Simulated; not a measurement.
## LaMgNi4 (F-43m): phonon-mediated transition temperature

What Tc do the phonons of LaMgNi4 (F-43m) give, and how does it depend on μ*? The cell shown first is a relaxed one, from steps not shown here.

Calculated with an electronic-structure code; DFT PBEsol, scalar-relativistic, plane waves, PAW.

## (1) The cell after earlier relaxation steps

Symmetry: F-43m, No. 216, cubic system. The conventional cell has a = 7.027 Å, b = 7.027 Å, c = 7.027 Å, α = 90.00°, β = 90.00°, γ = 90.00°. Nearest to La lie 12 Ni at 2.92 Å and 4 Mg at 3.04 Å. Nearest to Mg lie 12 Ni at 2.91 Å and 4 La at 3.04 Å. Nearest to Ni lie 6 Ni at 2.45 to 2.52 Å and 3 Mg at 2.91 Å and 3 La at 2.92 Å. Farther neighbours are not listed.

## (2) Resistivity: q 2×2×2, k 8×8×8, scattering 12×12×12

The run that gives the couplings also evaluates McMillan's and Allen and Dynes's formulas and, where asked, the Eliashberg equations, over a range of μ*.

Input file input.yaml:

```yaml
crystal:
  lattice:
    - [0.0, 3.5133294927, 3.5133294927]
    - [3.5133294927, 0.0, 3.5133294927]
    - [3.5133294927, 3.5133294927, 0.0]
  atoms:
    - { symbol: La, position: [0.0, 0.0, 0.0] }
    - { symbol: Mg, position: [0.25, 0.25, 0.25] }
    - { symbol: Ni, position: [0.6234177758, 0.6234177758, 0.6234177758] }
    - { symbol: Ni, position: [0.6234177758, 0.6234177758, 0.1297466726] }
    - { symbol: Ni, position: [0.1297466726, 0.6234177758, 0.6234177758] }
    - { symbol: Ni, position: [0.6234177758, 0.1297466726, 0.6234177758] }
kpoints:
  mp_grid: { grid: [8, 8, 8] }
hamiltonian:
  xc: pbesol
scf:
  occupations: { method: methfessel_paxton, width: 0.2 }
output:
  eigenvalues: true
phonons:
  method: dfpt
  qmesh: [2, 2, 2]
  temperatures: { t_max: 1000, t_step: 50 }
  qpath:
    path:
      - [[0.0, 0.0, 0.0], [-0.5, -0.5, 0.0], [-0.375, -0.375, 0.25]]
      - [[-0.375, 0.0, 0.375], [0.0, 0.0, 0.0], [0.0, 0.0, 0.5], [-0.5, -0.25, 0.25], [-0.5, -0.5, 0.0]]
    npoints: 6
  electrical_resistivity:
    mesh: [12, 12, 12]
    temperatures: [20.0, 50.0, 80.0, 100.0, 150.0, 200.0, 273.0, 300.0, 400.0, 500.0, 600.0, 800.0]
  superconductivity: { mesh: [12, 12, 12] }
```

Run with:

```bash
$ dft run input.yaml --threads 16 --pin off --max-ram 61440MiB --backend cuda --events-out ev --progress --plain --runs-dir out
```

Numbers of over 12 decimals in the logs are rounded to 6 here.

What it wrote:

```text
Engine: dft, aarch64-unknown-linux-gnu
Pseudopotentials: kind: paw
Pseudopotential: La, paw, valence charge 11, recommended cutoff 420 eV (normal), La.paw
Pseudopotential: Mg, paw, valence charge 10, recommended cutoff 420 eV (normal), Mg.paw
Pseudopotential: Ni, paw, valence charge 18, recommended cutoff 420 eV (normal), Ni.paw
Functional definition: PBEsol
  exchange = pbesol_x
  correlation = pbesol_c
[...]
Crystal: 6 atoms, lattice volume = 86.733 Å³
Basis set: ecut = 420 eV, 1687 PW (Γ), exchange–correlation on 72×72×72 points (8 copies of the dense FFT grid, shifted against one another)
Bands: 56, of which v1, the nominal top of the filled ones, is band 47 counted from 1 (46 counted from 0)
Symmetry: 24 space group operations
k-points: 29 of 512 (time reversal used)
Non-local potential: La, projectors of the file, l = 0: 3, l = 1: 2, l = 2: 2, l = 3: 3
Non-local potential: Mg, projectors of the file, l = 0: 3, l = 1: 2, l = 2: 1
Non-local potential: Ni, projectors of the file, l = 0: 3, l = 1: 2, l = 2: 3, l = 3: 1
PAW form: soft (Blöchl's): semilocal exchange-correlation on the pseudo side does not see the compensation charge
PAW frozen core: La, regenerated for the run's functional, and the local potential with it (the file was generated under x = pbe(κ = 0.804, μ = 0.219515), c = pbe(β = 0.066725))
PAW frozen core: Mg, regenerated for the run's functional, and the local potential with it (the file was generated under x = pbe(κ = 0.804, μ = 0.219515), c = pbe(β = 0.066725))
PAW frozen core: Ni, regenerated for the run's functional, and the local potential with it (the file was generated under x = pbe(κ = 0.804, μ = 0.219515), c = pbe(β = 0.066725))
PAW one-centre angular grid: La, 590 points (default); XC on 64 Gauss nodes
PAW one-centre angular grid: Mg, 110 points (default); XC on 64 Gauss nodes
PAW one-centre angular grid: Ni, 590 points (default); XC on 64 Gauss nodes
Initial density: superposition of atomic densities (neutral atoms: chi_scale 0, normalization atom), corrected by the library's trained network
Initial wavefunctions: pseudopotential atomic-orbital guess
[...]
Functional: x = pbesol(κ = 0.804, μ = 0.123457), c = pbesol(β = 0.046)
SCF iter   1: F=—  HF=-31295.058301 eV  |F-HF|=—  |Δ(HF+E_count)|=         —  Δρ=3.06e-2  dr2=5.72e-1  ethr=1.77e-3  ⟨swp⟩=3.1  Hψ=5860  notcnv=0
preconditioner: auto → Kerker (q_TF=auto, 2.760 Å⁻¹)  [metal: Δε(μ)=0.012 eV  Ē_g=5.965 eV  σ=0.200 eV  W_gap=0.05  n_scr=26 (ndim 8)  ℏωp=28.5 eV  f_vac=0.000  D(μ)=6.95/eV (n_scr^D=64)]
SCF iter   2: F=—  HF=-31295.004626 eV  |F-HF|=—  |Δ(HF+E_count)|=   5.37e-2  S|Δr|=    0.00e0  Δρ=5.76e-3  dr2=2.90e-2  ethr=6.15e-4  ⟨swp⟩=2.0  Hψ=1990  notcnv=0
[...]
SCF iter  12: F=-31295.001218 eV  HF=-31295.001218 eV  |F-HF|=7.28e-12  |Δ(HF+E_count)|=    0.00e0  S|Δr|=    0.00e0  Δρ=3.12e-8  dr2=7.07e-13  ethr=1.00e-12  ⟨swp⟩=6.8  Hψ=7675  notcnv=0
SCF 1 converged in 12 iterations: F = -31295.001218 eV  dr2 = 7.07e-13
  greatest PAW one-centre occupation: 1.001 electrons in one spin orbital (limit 2), on the Ni atom at site 5 (counted from 0), in its partial waves of l = 1
phonons: the bands overlap, so this run is a metal and interpolates without the dipole-dipole term. If the crystal is really an insulator or semiconductor, its LO-TO splitting is missing
[...]
NSCF: frozen V_eff on 29 k-points, pencils in batches of 32, up to order 224
[...]
NSCF: frozen V_eff on 29 k-points
[...]
DFPT response loops at q = (0, 0, 0) (fractional): preconditioner auto → Kerker (q_TF=auto, 2.760 Å⁻¹) (partly filled bands, converged f_vac=0.000); β = 1.00, the filter's whole step (`scf.mixing.beta` (0.50) is not read by the response loops under this deck's `scf.mixing.preconditioner`; to damp them name `kerker` or `kerker_dos`, under which they read `scf.mixing.beta`, and type it under 1.00, their step now; both keys bind the ground state too); Anderson in place of MSR1; while a model of the screening serves, it and β = 1 on shorter waves in the place of filter and β
[...]
NSCF: frozen V_eff on 130 k-points
[...]
DFPT response loops at q = (0, 0, -0.5) (fractional): mixed as the last ones told, above
[...]
SCF 2 converged in 12 iterations: F = -31295.001218 eV  dr2 = 7.06e-13
[...]
SCF converged after 12 iterations
[...]
Hall coefficient in a weak field at 50 K (a third of the trace): 2.048e-10 m³/C (as a tensor it moves by 19.6 % between the two finest meshes); by each state's relaxation time: 2.095e-10 m³/C; by a constant relaxation time: 1.487e-11 m³/C
  mean free path at 80 K (of a tensor a third of its trace): 30.7 nm by what each carries, 26.4 by the Fermi surface alone
  Hall coefficient in a weak field at 80 K (a third of the trace): 1.864e-10 m³/C (as a tensor it moves by 18.3 % between the two finest meshes); by each state's relaxation time: 1.970e-10 m³/C; by a constant relaxation time: 1.441e-11 m³/C
  mean free path at 100 K (of a tensor a third of its trace): 19.8 nm by what each carries, 17.3 by the Fermi surface alone
  Hall coefficient in a weak field at 100 K (a third of the trace): 1.814e-10 m³/C (as a tensor it moves by 16.1 % between the two finest meshes); by each state's relaxation time: 1.934e-10 m³/C; by a constant relaxation time: 1.446e-11 m³/C
  mean free path at 150 K (of a tensor a third of its trace): 10.6 nm by what each carries, 9.32 by the Fermi surface alone
  Hall coefficient in a weak field at 150 K (a third of the trace): 1.875e-10 m³/C (as a tensor it moves by 10.6 % between the two finest meshes); by each state's relaxation time: 2.007e-10 m³/C; by a constant relaxation time: 1.605e-11 m³/C
  mean free path at 200 K (of a tensor a third of its trace): 7.55 nm by what each carries, 6.50 by the Fermi surface alone
  Hall coefficient in a weak field at 200 K (a third of the trace): 2.072e-10 m³/C (as a tensor it moves by 6.2 % between the two finest meshes); by each state's relaxation time: 2.208e-10 m³/C; by a constant relaxation time: 1.975e-11 m³/C
  mean free path at 273 K (of a tensor a third of its trace): 5.50 nm by what each carries, 4.59 by the Fermi surface alone
  Hall coefficient in a weak field at 273 K (a third of the trace): 2.458e-10 m³/C (as a tensor it moves by 2.5 % between the two finest meshes); by each state's relaxation time: 2.594e-10 m³/C; by a constant relaxation time: 2.868e-11 m³/C
  mean free path at 300 K (of a tensor a third of its trace): 5.04 nm by what each carries, 4.16 by the Fermi surface alone
  Hall coefficient in a weak field at 300 K (a third of the trace): 2.619e-10 m³/C (as a tensor it moves by 6.4 % between the two finest meshes); by each state's relaxation time: 2.754e-10 m³/C; by a constant relaxation time: 3.289e-11 m³/C
  mean free path at 400 K (of a tensor a third of its trace): 3.93 nm by what each carries, 3.10 by the Fermi surface alone
  Hall coefficient in a weak field at 400 K (a third of the trace): 3.245e-10 m³/C (as a tensor it moves by 19.0 % between the two finest meshes); by each state's relaxation time: 3.375e-10 m³/C; by a constant relaxation time: 5.165e-11 m³/C
  mean free path at 500 K (of a tensor a third of its trace): 3.31 nm by what each carries, 2.48 by the Fermi surface alone
  Hall coefficient in a weak field at 500 K (a third of the trace): 3.900e-10 m³/C (as a tensor it moves by 25.5 % between the two finest meshes); by each state's relaxation time: 4.030e-10 m³/C; by a constant relaxation time: 7.387e-11 m³/C
  mean free path at 600 K (of a tensor a third of its trace): 2.91 nm by what each carries, 2.06 by the Fermi surface alone
  Hall coefficient in a weak field at 600 K (a third of the trace): 4.531e-10 m³/C (as a tensor it moves by 26.3 % between the two finest meshes); by each state's relaxation time: 4.663e-10 m³/C; by a constant relaxation time: 9.799e-11 m³/C
  mean free path at 800 K (of a tensor a third of its trace): 2.43 nm by what each carries, 1.54 by the Fermi surface alone
  Hall coefficient in a weak field at 800 K (a third of the trace): 5.605e-10 m³/C (as a tensor it moves by 22.8 % between the two finest meshes); by each state's relaxation time: 5.749e-10 m³/C; by a constant relaxation time: 1.473e-10 m³/C
  the resistivity times a path that all electrons share, by the Fermi surface of the deck's mesh alone (a third of the trace): 1.240e-15 Ω·m²
  not converged in the mesh (λ; λ_tr; the resistivity at 20 K by 7.73 %; the resistivity at 50 K by 4.52 %; the resistivity at 80 K by 10.49 %; the resistivity at 100 K by 12.79 %; the resistivity at 150 K by 15.15 %; the resistivity at 200 K by 16.16 %; the resistivity at 273 K by 17.05 %; the resistivity at 300 K by 17.15 %; the resistivity at 400 K by 17.13 %; the resistivity at 500 K by 16.88 %; the resistivity a [...]
  vibrations of 8 cells: unjudged by the run; compare a larger repeat
  the changes of the potential over all sites missed a rigid shift's by 0.00 % (the site terms' by 0.00 %)
  at the force constants' own smearing the fine mesh and the k-points of their solves give squared frequencies that differ by 6.5 % of the larger at the most, at (0, 0, -0.5)
--- Superconductivity: potentials and phonons of a 2×2×2 supercell ---
           mesh         λ    ħω_log (meV)  μ* declared at (meV)
       12×12×12    0.2476          16.513               18.647
          6×6×6    0.2847          16.651               18.749
          3×3×3    0.0940          16.747               18.977
  λ by the species' shares of the modes' patterns: La 0.0480, Mg 0.0139, Ni 0.1857
  with the Fermi level up to 34.5 meV (the hardest mode) off, states and modes as they are: density of states 2.2808 to 4.6557 /eV of one spin and cell, λ 0.1857 to 0.3770
  transition temperature on the deck's mesh (K), isotropic and anisotropic, restricted to the Fermi surface (FSR) and over the full bandwidth (FBW), and the last with the density of states resolved in a narrower window:
        μ*   McMillan   Allen–Dynes      iso. FSR      iso. FBW    aniso. FSR    aniso. FBW  narrow window
      0.08      0.038         0.038    none_found    none_found    none_found    none_found     none_found
      0.10      0.009         0.009    none_found    none_found    none_found    none_found     none_found
      0.12      0.001         0.001    none_found    none_found    none_found    none_found     none_found
      0.13      0.000         0.000    none_found    none_found    none_found    none_found     none_found
      0.14      0.000         0.000    none_found    none_found    none_found    none_found     none_found
      0.16      0.000         0.000    none_found    none_found    none_found    none_found     none_found
      0.20      0.000         0.000    none_found    none_found    none_found    none_found     none_found
  none_found: no transition down to 0.1 K
  isotope coefficients −∂ln Tc/∂ln M under μ* = 0.13, the force constants as they are, of the isotropic transitions restricted to the Fermi surface and over the full bandwidth: La - and -, Mg - and -, Ni - and -
  not converged in the mesh (λ): between neighbouring meshes, the two finest first, λ moves by 14.99 % and 66.99 % and the anisotropic transition temperature over the full bandwidth at μ* = 0.13 by nothing (neither mesh has one) and nothing (neither mesh has one); converged means that the two finest part by at most 2.00 % and 5.00 %
  vibrations of 8 cells: unjudged by the run; compare a larger repeat
  the changes of the potential over all sites missed a rigid shift's by 0.00 % (the site terms' by 0.00 %)
  at the force constants' own smearing the fine mesh and the k-points of their solves give squared frequencies that differ by 6.5 % of the larger at the most, at (0, 0, -0.5)
```

Wall time 38 s (1 × NVIDIA GB200 with 16 threads of Arm Neoverse V2, shared host); peak memory 3.6 GiB; 5.2 min of CPU time.

This run has no spin polarisation, although Ni can carry a moment.

This step gave:

| Quantity | Value |
| --- | --- |
| volume per atom | 14.46 Å³/atom |
| metallic on mesh | yes |
| gap on the k-mesh | 0 eV |
| zero-point energy | 0.1876 eV/cell |
| share of imaginary modes in the plain interpolation between solved wavevectors | 0 |
| highest frequency, solved or plainly interpolated | 278.7 cm⁻¹ |
| Debye temperature (second moment) | 331 K |
| resistivity at 300 K | 29.82 μΩ cm |
| coupling constant λ | 0.2476 |
| density of states at the Fermi level | 3.069 states/eV a spin and cell |
| log mean phonon energy ħω_log | 16.51 meV |
| transport coupling constant λ_tr | 0.2733, 0.2733, 0.2733 (xx, yy, zz) |
| Drude plasma energy | 3.181, 3.181, 3.181 eV (xx, yy, zz) |
| resistivity times mean free path | 12.4, 12.4, 12.4 × 10⁻¹⁶ Ω m² (xx, yy, zz) |
| second-moment phonon energy ħω₂ | 18.65 meV |

An empty cell: under 1 mK by a formula, or no transition down to the floor of the Eliashberg search. Transition temperatures:

```
  μ*  McMillan Tc (K)  Allen–Dynes Tc (K)
0.08           0.0376              0.0379
 0.1          0.00875             0.00882
0.12           0.0011             0.00111
0.13                -                   -
0.14                -                   -
0.16                -                   -
 0.2                -                   -
```

(Part 1 of 2 ends here.)

[Logs are printed without paths, hosts, clocks, repeated set-up lines and the standing remarks that a program may print on its own settings, such as how far it seeks lower states.]

[Hosts, paths, dates, database ids (printed as entryN), source tags and the programs' standing remarks are cut or masked in the printed files.]
